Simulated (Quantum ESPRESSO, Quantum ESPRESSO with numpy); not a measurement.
# Band extrema and thermoelectric coefficients of LiF, part 5 of 5

How do electrons and holes move in LiF? Find the band edges, their curvature and the transport coefficients against doping.

Quantum ESPRESSO 7.5; DFT LDA, scalar-relativistic, plane waves, PseudoDojo stringent norm-conserving pseudopotentials.

So far, gap on the ground-state mesh (eV): step 2 (a first look on a coarse mesh) 7.63; step 3 (relaxation) 7.87. The relaxed cell has a = 3.029, c = 4.649 Å (conventional setting).

**7. Curvature at the band edges**

The curvature is taken from levels at small steps around each extremum, in 13 directions and at two step lengths.

bands.in

```
&CONTROL
  verbosity = 'high'
  calculation = 'bands'
  prefix      = 'x'
  outdir      = './tmp'
  pseudo_dir  = './pseudo'
/
&SYSTEM
  nbnd = 20
  ibrav       = 0
  nat         = 4
  ntyp        = 2
  ecutwfc     = 96.0
  occupations = 'fixed'
/
&ELECTRONS
  diago_full_acc = .true.
  diago_thr_init = 1.0d-9
  conv_thr         = 1.0d-12
  mixing_beta      = 0.7
  electron_maxstep = 100
/
ATOMIC_SPECIES
 Li      6.9400  Li.upf
 F      18.9984  F.upf
CELL_PARAMETERS angstrom
     3.028926639    0.000000000    0.000000000
    -1.514463319    2.623127416    0.000000000
     0.000000000    0.000000000    4.648956486
ATOMIC_POSITIONS crystal
 Li     0.333333333   0.666666667   0.384222858
 Li     0.666666667   0.333333333   0.884222858
 F      0.333333333   0.666666667   0.990775142
 F      0.666666667   0.333333333   0.490775142
K_POINTS crystal
 106
   0.000000000  0.000000000  0.000000000 1
   0.003856549 -0.001928275  0.000000000 1
   0.000000000  0.003339870  0.000000000 1
   0.000000000  0.000000000  0.005919235 1
   0.002726992  0.000998148  0.000000000 1
   0.002726992 -0.003725140  0.000000000 1
   0.002726992 -0.001363496  0.004185531 1
   0.002726992 -0.001363496 -0.004185531 1
      [... 98 more points cut here ...]
```

The run is started by

```console
$ OMP_NUM_THREADS=1 mpirun -n 4 pw.x -nk 4 -in bands.in > bands.out
```

What it wrote:

```text
[banner, memory and clock lines left out]
Program PWSCF v.7.5

     Atomic positions and unit cell read from directory:
     ./tmp/x.save/

     Message from routine setup:
     using ibrav=0 with symmetry is DISCOURAGED, use correct ibrav instead

     G-vector sticks info

     bravais-lattice index     =            0
     lattice parameter (alat)  =       5.7238  a.u.
     unit-cell volume          =     249.2644 (a.u.)^3
     number of atoms/cell      =            4
     number of atomic types    =            2
     number of electrons       =        20.00
     number of Kohn-Sham states=           20
     kinetic-energy cutoff     =      96.0000  Ry
     charge density cutoff     =     384.0000  Ry
     Exchange-correlation= SLA  PW   NOGX NOGC
                           (   1   4   0   0   0   0   0)

     celldm(1)=   5.723842  celldm(2)=   0.000000  celldm(3)=   0.000000
     celldm(4)=   0.000000  celldm(5)=   0.000000  celldm(6)=   0.000000

     crystal axes: (cart. coord. in units of alat)
               a(1) = (   1.000000   0.000000   0.000000 )
               a(2) = (  -0.500000   0.866025   0.000000 )
               a(3) = (   0.000000   0.000000   1.534853 )

     reciprocal axes: (cart. coord. in units 2 pi/alat)
               b(1) = (  1.000000  0.577350 -0.000000 )
               b(2) = (  0.000000  1.154701  0.000000 )
               b(3) = (  0.000000 -0.000000  0.651528 )

     PseudoPot. # 1 for Li read from file:
     ./pseudo/Li.upf
     Pseudo is Norm-conserving, Zval =  3.0
     Using radial grid of 1944 points,  4 beta functions with:
                l(1) =   0
                l(2) =   0
                l(3) =   1
                l(4) =   1

     PseudoPot. # 2 for F  read from file:
     ./pseudo/F.upf
     Pseudo is Norm-conserving + core correction, Zval =  7.0
     Using radial grid of  824 points,  5 beta functions with:
                l(1) =   0
                l(2) =   0
                l(3) =   1
                l(4) =   1
                l(5) =   2

     atomic species   valence    mass     pseudopotential
     Li                3.00     6.94000     Li( 1.00)
     F                 7.00    18.99840     F ( 1.00)

     12 Sym. Ops. (no inversion) found ( 6 have fractional translation)

   Cartesian axes

     site n.     atom                  positions (alat units)
         1        Li     tau(   1) = (  -0.0000000   0.5773503   0.5897255  )
         2        Li     tau(   2) = (   0.5000000   0.2886751   1.3571519  )
         3        F      tau(   3) = (  -0.0000000   0.5773503   1.5206940  )
         4        F      tau(   4) = (   0.5000000   0.2886751   0.7532676  )

   Crystallographic axes

     site n.     atom                  positions (cryst. coord.)
         1        Li     tau(   1) = (  0.3333333  0.6666667  0.3842229  )
         2        Li     tau(   2) = (  0.6666667  0.3333333  0.8842229  )
         3        F      tau(   3) = (  0.3333333  0.6666667  0.9907751  )
         4        F      tau(   4) = (  0.6666667  0.3333333  0.4907751  )

     number of k points=   106
                       cart. coord. in units 2pi/alat
        k(    1) = (   0.0000000   0.0000000   0.0000000), wk =   0.0188679
        k(    2) = (   0.0038565  -0.0000000   0.0000000), wk =   0.0188679
        k(    3) = (   0.0000000   0.0038565   0.0000000), wk =   0.0188679
        k(    4) = (   0.0000000   0.0000000   0.0038565), wk =   0.0188679
        k(    5) = (   0.0027270   0.0027270   0.0000000), wk =   0.0188679
        k(    6) = (   0.0027270  -0.0027270   0.0000000), wk =   0.0188679
        [...]

                       cryst. coord.
        k(    1) = (   0.0000000   0.0000000   0.0000000), wk =   0.0188679
        k(    2) = (   0.0038565  -0.0019283   0.0000000), wk =   0.0188679
        k(    3) = (   0.0000000   0.0033399   0.0000000), wk =   0.0188679
        k(    4) = (   0.0000000   0.0000000   0.0059192), wk =   0.0188679
        k(    5) = (   0.0027270   0.0009981   0.0000000), wk =   0.0188679
        k(    6) = (   0.0027270  -0.0037251   0.0000000), wk =   0.0188679
        [...]

     Dense  grid:    31657 G-vectors     FFT dimensions: (  36,  36,  60)

     Dynamical RAM for                 wfc:       1.21 MB

     Dynamical RAM for     wfc (w. buffer):       1.21 MB

     Dynamical RAM for           str. fact:       0.97 MB

     Dynamical RAM for           local pot:       0.00 MB

     Dynamical RAM for          nlocal pot:       2.54 MB

     Dynamical RAM for                qrad:       2.25 MB

     Dynamical RAM for          rho,v,vnew:       3.23 MB

     Dynamical RAM for           G-vectors:       2.05 MB

     Dynamical RAM for          h,s,v(r/c):       0.07 MB

     Dynamical RAM for          <psi|beta>:       0.01 MB

     Dynamical RAM for                 psi:       2.42 MB

     Dynamical RAM for                hpsi:       2.42 MB

     Dynamical RAM for      wfcinit/wfcrot:       2.43 MB

     The potential is recalculated from file :
     ./tmp/x.save/charge-density

     Starting wfcs are   12 randomized atomic wfcs +    8 random wfcs

     Band Structure Calculation
     Davidson diagonalization with overlap

     Computing kpt #:     1  of    27 on this pool

     Computing kpt #:     2  of    27 on this pool

     Computing kpt #:     3  of    27 on this pool

     Computing kpt #:     4  of    27 on this pool

     Computing kpt #:     5  of    27 on this pool

     Computing kpt #:     6  of    27 on this pool

     Computing kpt #:     7  of    27 on this pool

     Computing kpt #:     8  of    27 on this pool

     Computing kpt #:     9  of    27 on this pool

     Computing kpt #:    10  of    27 on this pool

     Computing kpt #:    11  of    27 on this pool

     Computing kpt #:    12  of    27 on this pool

     Computing kpt #:    13  of    27 on this pool

     Computing kpt #:    14  of    27 on this pool

     Computing kpt #:    15  of    27 on this pool

     Computing kpt #:    16  of    27 on this pool

[...]
Computing kpt #:    20  of    27 on this pool

     Computing kpt #:    21  of    27 on this pool

     Computing kpt #:    22  of    27 on this pool

     Computing kpt #:    23  of    27 on this pool

     Computing kpt #:    24  of    27 on this pool

     Computing kpt #:    25  of    27 on this pool

     Computing kpt #:    26  of    27 on this pool

     Computing kpt #:    27  of    27 on this pool

     ethr =  1.00E-09,  avg # of iterations = 31.3

     End of band structure calculation

          k = 0.0000 0.0000 0.0000 (  3945 PWs)   bands (ev):

   -39.9153 -39.8464 -19.9193 -19.6177  -3.3184  -1.4238  -1.4238  -1.0323
    -1.0323  -0.7883   7.0847  11.4986  14.9674  17.6779  17.6779  18.8919
    18.8919  20.1729  23.1928  23.9269

          k = 0.0039-0.0000 0.0000 (  3945 PWs)   bands (ev):

   -39.9153 -39.8464 -19.9193 -19.6177  -3.3184  -1.4239  -1.4239  -1.0325
    -1.0323  -0.7884   7.0850  11.4988  14.9672  17.6774  17.6780  18.8921
    18.8922  20.1729  23.1879  23.9258

          k = 0.0000 0.0039 0.0000 (  3945 PWs)   bands (ev):

   -39.9153 -39.8464 -19.9193 -19.6177  -3.3184  -1.4239  -1.4239  -1.0325
    -1.0323  -0.7884   7.0850  11.4988  14.9672  17.6774  17.6780  18.8921
    18.8922  20.1729  23.1879  23.9258

          k = 0.0000 0.0000 0.0039 (  3945 PWs)   bands (ev):

   -39.9153 -39.8464 -19.9193 -19.6178  -3.3182  -1.4238  -1.4238  -1.0323
    -1.0323  -0.7886   7.0850  11.4979  14.9680  17.6779  17.6779  18.8917
    18.8917  20.1716  23.1946  23.9274

     [... levels at further points cut ...]
          k = 0.0083-0.0083-0.0083 (  3957 PWs)   bands (ev):

   -39.9152 -39.8464 -19.9190 -19.6179  -3.3169  -1.4248  -1.4244  -1.0342
    -1.0326  -0.7898   7.0886  11.4965  14.9686  17.6732  17.6786  18.8928
    18.8932  20.1664  23.1573  23.9188

     XML data file, pseudopotentials, collected wavefunctions
```

Run time: 15 s. Hardware: 4 MPI ranks of Arm Neoverse V1, shared host; peak memory 0.09 GiB.

This step gave:

| Item | Value |
| --- | --- |
| gap | 7.873 eV |
| least direct gap at the extrema | 7.873 eV |

Principal masses from central differences at 0.008 and 0.03 1/Å; none where several bands meet, where no mass tensor could be fitted or where the gap at the point is too small for a parabola; 0.04 and 0.08 1/Å away from Γ, extrapolated to zero step, since the plane-wave count jumps with k. Band extrema:

```csv
band,point,k1,k2,k3,valleys in the zone,degeneracy,E - E_VBM (eV),direct gap there (eV),m1 (m_e),m2 (m_e),m3 (m_e),DOS mass of one valley (m_e),conductivity mass (m_e),non-parabolicity (1/eV)
conduction,Γ,0,0,0,1,1,7.873,7.873,0.853,0.887,0.887,0.876,0.875,-
valence,Γ,0,0,0,1,1,0,7.873,0.999,6.31,6.31,3.41,2.28,-
```

Cartesian directions of the cell. Directional masses, by row:

```
      band  point  branch from the edge  offset from the edge (eV)  m along 100 (m_e)  m along 010 (m_e)  m along 001 (m_e)  m along 110 (m_e)  m along 101 (m_e)  m along 011 (m_e)  m along 111 (m_e)
conduction      Γ                     1                          0              0.887              0.887              0.852              0.887               0.87               0.87              0.875
   valence      Γ                     1                          0               6.28               6.28              0.997               6.28               1.73               1.73               2.28
```

Band alignment, in eV, zero at the valence-band maximum:

|  | energy (eV) |
| --- | --- |
| conduction Γ | 7.87 |
| valence Γ | 0.00 |

The refined gap is 7.873 eV, within a few meV of the value on the ground-state mesh.

**8. Transport from the interpolated bands**

Boltzmann transport with one relaxation time: doping only moves the chemical potential, and τ drops out of the Seebeck and Hall coefficients.

This step: DFT LDA, scalar-relativistic, plane waves, PseudoDojo stringent norm-conserving pseudopotentials (Quantum ESPRESSO with numpy post-processing).

Numbers from this step:

* hole density-of-states mass at 300 K: 3.79 m_e, all valleys
* electron density-of-states mass at 300 K: 0.89 m_e, all valleys; rough where light
* gap used: 7.873 eV

Rigid bands, constant relaxation time; rows that the mesh does not resolve are left out; y agrees with x. Transport, by row, the first 40 of 48 rows:

| T (K) | doping (cm^-3, + holes) | mu - E_VBM (eV) | S x (uV/K) | S z (uV/K) | sigma/tau x (1/(Ω m s)) | sigma/tau z (1/(Ω m s)) | kappa_e/tau x (W/(m K s)) | kappa_e/tau z (W/(m K s)) | S² sigma/tau x (W/(m K² s)) | S² sigma/tau z (W/(m K² s)) | R_H, B along z (cm³/C) | Lorenz number (1e-8 V²/K²) | conductivity mass (m_e) | minority/majority carriers | mean S with tau ~ 1/DOS (uV/K) |
| --- | --- | --- | --- | --- | --- | --- | --- | --- | --- | --- | --- | --- | --- | --- | --- |
| 300 | -1.00e21 | 8.264 | -27.5 | -29 | 2.83e19 | 2.90e19 | 2.04e14 | 2.11e14 | 2.15e10 | 2.44e10 | -0.00624 | 2.41 | 0.986 | 2.70e-140 | -16.7 |
| 300 | -3.00e20 | 8.052 | -58.6 | -56.5 | 9.01e18 | 9.44e18 | 6.23e13 | 6.49e13 | 3.10e10 | 3.01e10 | -0.0208 | 2.3 | 0.924 | 3.30e-136 | -36.2 |
| 300 | -1.00e20 | 7.954 | -111 | -110.9 | 3.07e18 | 3.27e18 | 1.95e13 | 2.04e13 | 3.79e10 | 4.02e10 | -0.0624 | 2.1 | 0.898 | 4.40e-134 | -80.7 |
| 300 | -3.00e19 | 7.895 | -193.9 | -194.9 | 9.30e17 | 9.83e17 | 5.44e12 | 5.70e12 | 3.50e10 | 3.73e10 | -0.208 | 1.94 | 0.892 | 1.40e-132 | -156 |
| 300 | -1.00e19 | 7.858 | -281.6 | -283.2 | 3.11e17 | 3.27e17 | 1.76e12 | 1.84e12 | 2.47e10 | 2.62e10 | -0.624 | 1.88 | 0.89 | 1.80e-131 | -240.4 |
| 300 | -3.00e18 | 7.824 | -382.9 | -384.6 | 9.35e16 | 9.81e16 | 5.20e11 | 5.43e11 | 1.37e10 | 1.45e10 | -2.08 | 1.85 | 0.89 | 2.30e-130 | -340.1 |
| 300 | -1.00e18 | 7.795 | -476.8 | -478.6 | 3.12e16 | 3.27e16 | 1.73e11 | 1.80e11 | 7.09e9 | 7.49e9 | -6.24 | 1.84 | 0.89 | 2.10e-129 | -433.6 |
| 300 | -1.00e17 | 7.735 | -674.9 | -676.7 | 3.12e15 | 3.27e15 | 1.72e10 | 1.80e10 | 1.42e9 | 1.50e9 | -62.4 | 1.84 | 0.89 | 2.10e-127 | -631.5 |
| 300 | 1.00e17 | 0.1945 | 870.5 | 850.2 | 4.11e14 | 2.06e15 | 2.48e9 | 1.00e10 | 3.11e8 | 1.49e9 | 62.9 | 1.73 | 2.93 | 2.10e-127 | 800.4 |
| 300 | 1.00e18 | 0.1349 | 672.2 | 651.9 | 4.11e15 | 2.06e16 | 2.48e10 | 1.00e11 | 1.85e9 | 8.76e9 | 6.29 | 1.73 | 2.93 | 2.10e-129 | 602.1 |
| 300 | 3.00e18 | 0.1064 | 577.6 | 557.3 | 1.23e16 | 6.18e16 | 7.45e10 | 3.01e11 | 4.11e9 | 1.92e10 | 2.1 | 1.74 | 2.93 | 2.40e-130 | 507.5 |
| 300 | 1.00e19 | 0.0749 | 474.2 | 453.9 | 4.10e16 | 2.06e17 | 2.49e11 | 1.00e12 | 9.23e9 | 4.24e10 | 0.629 | 1.74 | 2.94 | 2.10e-131 | 404.3 |
| 300 | 3.00e19 | 0.0456 | 380.7 | 360.1 | 1.23e17 | 6.14e17 | 7.48e11 | 3.01e12 | 1.78e10 | 7.96e10 | 0.21 | 1.75 | 2.95 | 2.20e-132 | 310.9 |
| 300 | 1.00e20 | 0.0113 | 280.7 | 259.4 | 4.08e17 | 2.01e18 | 2.52e12 | 1.00e13 | 3.22e10 | 1.35e11 | 0.0629 | 1.78 | 2.99 | 1.80e-133 | 211.6 |
| 300 | 3.00e20 | -0.0256 | 196.1 | 173.1 | 1.21e18 | 5.72e18 | 7.73e12 | 3.01e13 | 4.66e10 | 1.71e11 | 0.021 | 1.86 | 3.11 | 1.40e-134 | 128.3 |
| 300 | 1.00e21 | -0.0828 | 120 | 93.8 | 3.94e18 | 1.62e19 | 2.70e13 | 9.60e13 | 5.68e10 | 1.43e11 | 0.00627 | 2.07 | 3.51 | 4.70e-136 | 54.9 |
| 600 | -1.00e21 | 8.259 | -54.4 | -56.8 | 2.82e19 | 2.91e19 | 3.90e14 | 4.10e14 | 8.33e10 | 9.39e10 | -0.00625 | 2.32 | 0.989 | 2.70e-70 | -33.6 |
| 600 | -3.00e20 | 8.04 | -109.2 | -107.2 | 8.91e18 | 9.27e18 | 1.14e14 | 1.19e14 | 1.06e11 | 1.07e11 | -0.0208 | 2.13 | 0.936 | 6.10e-68 | -74.7 |
| 600 | -1.00e20 | 7.929 | -182.5 | -180.9 | 3.03e18 | 3.19e18 | 3.58e13 | 3.72e13 | 1.01e11 | 1.04e11 | -0.0625 | 1.96 | 0.915 | 1.60e-66 | -141.7 |
| 600 | -3.00e19 | 7.846 | -277.6 | -276.5 | 9.15e17 | 9.64e17 | 1.04e13 | 1.07e13 | 7.05e10 | 7.37e10 | -0.208 | 1.88 | 0.908 | 2.60e-65 | -233.5 |
| 600 | -1.00e19 | 7.783 | -369.6 | -368.8 | 3.06e17 | 3.22e17 | 3.41e12 | 3.53e12 | 4.18e10 | 4.38e10 | -0.625 | 1.85 | 0.906 | 2.60e-64 | -324.3 |
| 600 | -3.00e18 | 7.719 | -472.4 | -471.7 | 9.18e16 | 9.67e16 | 1.02e12 | 1.05e12 | 2.05e10 | 2.15e10 | -2.08 | 1.84 | 0.905 | 3.00e-63 | -426.7 |
| 600 | -1.00e18 | 7.662 | -566.8 | -566.1 | 3.06e16 | 3.22e16 | 3.39e11 | 3.51e11 | 9.83e9 | 1.03e10 | -6.25 | 1.84 | 0.905 | 2.80e-62 | -521 |
| 600 | -1.00e17 | 7.542 | -765.1 | -764.4 | 3.06e15 | 3.22e15 | 3.39e10 | 3.51e10 | 1.79e9 | 1.88e9 | -62.5 | 1.84 | 0.905 | 2.80e-60 | -719.2 |
| 600 | 1.00e17 | 0.4519 | 995.9 | 950.5 | 3.86e14 | 1.50e15 | 5.91e9 | 1.63e10 | 3.83e8 | 1.36e9 | 64.5 | 2.06 | 3.72 | 2.80e-60 | 890.1 |
| 600 | 1.00e18 | 0.3328 | 797.5 | 752.1 | 3.86e15 | 1.50e16 | 5.91e10 | 1.63e11 | 2.46e9 | 8.50e9 | 6.45 | 2.06 | 3.72 | 2.80e-62 | 691.6 |
| 600 | 3.00e18 | 0.276 | 702.9 | 657.5 | 1.16e16 | 4.50e16 | 1.77e11 | 4.90e11 | 5.72e9 | 1.95e10 | 2.15 | 2.06 | 3.72 | 3.10e-63 | 597 |
| 600 | 1.00e19 | 0.2135 | 599.3 | 553.9 | 3.86e16 | 1.50e17 | 5.91e11 | 1.63e12 | 1.39e10 | 4.60e10 | 0.645 | 2.07 | 3.72 | 2.80e-64 | 493.4 |
| 600 | 3.00e19 | 0.1562 | 505.2 | 459.6 | 1.16e17 | 4.48e17 | 1.78e12 | 4.90e12 | 2.95e10 | 9.47e10 | 0.215 | 2.07 | 3.73 | 3.00e-65 | 399.1 |
| 600 | 1.00e20 | 0.0923 | 403.2 | 357.4 | 3.85e17 | 1.48e18 | 5.93e12 | 1.63e13 | 6.26e10 | 1.89e11 | 0.0646 | 2.09 | 3.76 | 2.60e-66 | 296.7 |
| 600 | 3.00e20 | 0.0308 | 313.4 | 267 | 1.15e18 | 4.28e18 | 1.79e13 | 4.88e13 | 1.13e11 | 3.05e11 | 0.0216 | 2.14 | 3.86 | 2.70e-67 | 205.7 |
| 600 | 1.00e21 | -0.0462 | 225.1 | 177.6 | 3.76e18 | 1.28e19 | 6.03e13 | 1.61e14 | 1.91e11 | 4.04e11 | 0.00653 | 2.31 | 4.16 | 1.80e-68 | 113.3 |
| 900 | -1.00e21 | 8.249 | -79.4 | -82 | 2.80e19 | 2.91e19 | 5.55e14 | 5.83e14 | 1.76e11 | 1.96e11 | -0.00625 | 2.21 | 0.994 | 9.60e-47 | -50.8 |
| 900 | -3.00e20 | 8.018 | -149 | -148.3 | 8.79e18 | 9.13e18 | 1.60e14 | 1.69e14 | 1.95e11 | 2.01e11 | -0.0208 | 2.03 | 0.95 | 6.30e-45 | -108.5 |
| 900 | -1.00e20 | 7.888 | -230.6 | -229.4 | 2.98e18 | 3.11e18 | 5.13e13 | 5.39e13 | 1.58e11 | 1.64e11 | -0.0625 | 1.92 | 0.932 | 1.00e-43 | -185.4 |
| 900 | -3.00e19 | 7.779 | -329.4 | -328.1 | 8.99e17 | 9.41e17 | 1.51e13 | 1.58e13 | 9.75e10 | 1.01e11 | -0.208 | 1.87 | 0.926 | 1.40e-42 | -282.1 |
| 900 | -1.00e19 | 7.688 | -422.6 | -421.4 | 3.00e17 | 3.14e17 | 5.00e12 | 5.24e12 | 5.36e10 | 5.58e10 | -0.625 | 1.85 | 0.924 | 1.30e-41 | -374.7 |
| 900 | -3.00e18 | 7.593 | -525.8 | -524.6 | 9.01e16 | 9.44e16 | 1.50e12 | 1.57e12 | 2.49e10 | 2.60e10 | -2.08 | 1.85 | 0.924 | 1.50e-40 | -477.6 |
| 900 | -1.00e18 | 7.508 | -620.3 | -619.1 | 3.00e16 | 3.15e16 | 4.99e11 | 5.23e11 | 1.16e10 | 1.21e10 | -6.25 | 1.85 | 0.923 | 1.40e-39 | -572.1 |
| 900 | -1.00e17 | 7.329 | -818.7 | -817.5 | 3.00e15 | 3.15e15 | 4.99e10 | 5.22e10 | 2.01e9 | 2.10e9 | -62.5 | 1.84 | 0.923 | 1.40e-37 | -770.4 |

Mean of the diagonal. Seebeck coefficient against p-type doping:

```
p-type doping (cm^-3)  300 K (μV/K)  600 K (μV/K)  900 K (μV/K)
               1.0e17           864           981          1074
               1.0e18           665           782           875
               3.0e18           571           688           781
               1.0e19           468           584           677
               3.0e19           374           490           582
               1.0e20           274           388           480
               3.0e20           188           298           388
               1.0e21           111           209           293
```

Density of states against energy, zero at the valence-band maximum; read off at these points:

energy (eV), density of states (states/eV/cell) and a bar:
```
    -1.50        4.3 ##########
    -1.25        4.2 ##########
    -1.00        7.6 ##################
    -0.75        7.6 ##################
    -0.50       12.5 ##############################
    -0.25        2.5 ######
     0.00        0.1 
     0.25        0.0 
     0.50        0.0 
     0.75        0.0 
     1.00        0.0 
     1.25        0.0 
     1.50        0.0 
     1.75        0.0 
     2.00        0.0 
     2.25        0.0 
     2.50        0.0 
     2.75        0.0 
     3.00        0.0 
     3.25        0.0 
     3.50        0.0 
     3.75        0.0 
     4.00        0.0 
     4.25        0.0 
     4.50        0.0 
     4.75        0.0 
     5.00        0.0 
     5.25        0.0 
     5.50        0.0 
     5.75        0.0 
     6.00        0.0 
     6.25        0.0 
     6.50        0.0 
     6.75        0.0 
     7.00        0.0 
     7.25        0.0 
     7.50        0.0 
     7.75        0.0 
     8.00        0.1 
     8.25        0.1 
     8.50        0.2 
     8.75        0.3 #
     9.00        0.3 #
     9.25        0.4 #
```

Settings: bands on 24×24×12 points, 2650 star functions (5 a point), sums on 132×132×72; no shift of the gap.

The thermal density-of-states mass of electrons, 0.89 mₑ, agrees with 0.88 mₑ from the curvature and the valley count.

**9. Summary of results**

```yaml
gap: 7.873 eV, direct
valence_band_maximum: Γ
conduction_band_minimum: Γ
electron_masses_m: 0.853, 0.887, 0.887
hole_masses_m: 0.999, 6.31, 6.31
seebeck_coefficient_at_300_k_n_type_1e19_cm_minus3_x_y_z: -282, -282, -283 µV/K
seebeck_coefficient_at_300_k_p_type_1e19_cm_minus3_x_y_z: 474, 474, 454 µV/K
```

What this shows: LiF has a direct gap of 7.87 eV at this level, from Γ to Γ, with conductivity masses of 0.88 mₑ (from the curvature) for electrons and 2.3 mₑ for holes. The conduction valley is nearly isotropic. At 1e20 cm⁻³ and 300 K the power factor over τ is larger for holes, by a factor of 1.7; equal relaxation times are assumed, which favours heavy bands. Between 1e17 and 1e18 cm⁻³ the Seebeck coefficient of holes falls by 198 µV/K, the (k/e) ln 10 = 198 µV/K a decade of a non-degenerate gas. Holes in wide-gap halides tend to trap themselves and hop, and such crystals are hard to dope, so the p-type rows are formal. Semilocal functionals usually give gaps that are too small, and light masses that are too light along with them.

[Launcher and loader lines and one remark on files are left out of these logs.]

[Logs are printed without paths, hosts, clocks, repeated set-up lines and the standing remarks that a program may print on its own settings, such as how far it seeks lower states.]

[Hosts, paths, dates, database ids (printed as entryN), source tags and the programs' standing remarks are cut or masked in the printed files.]
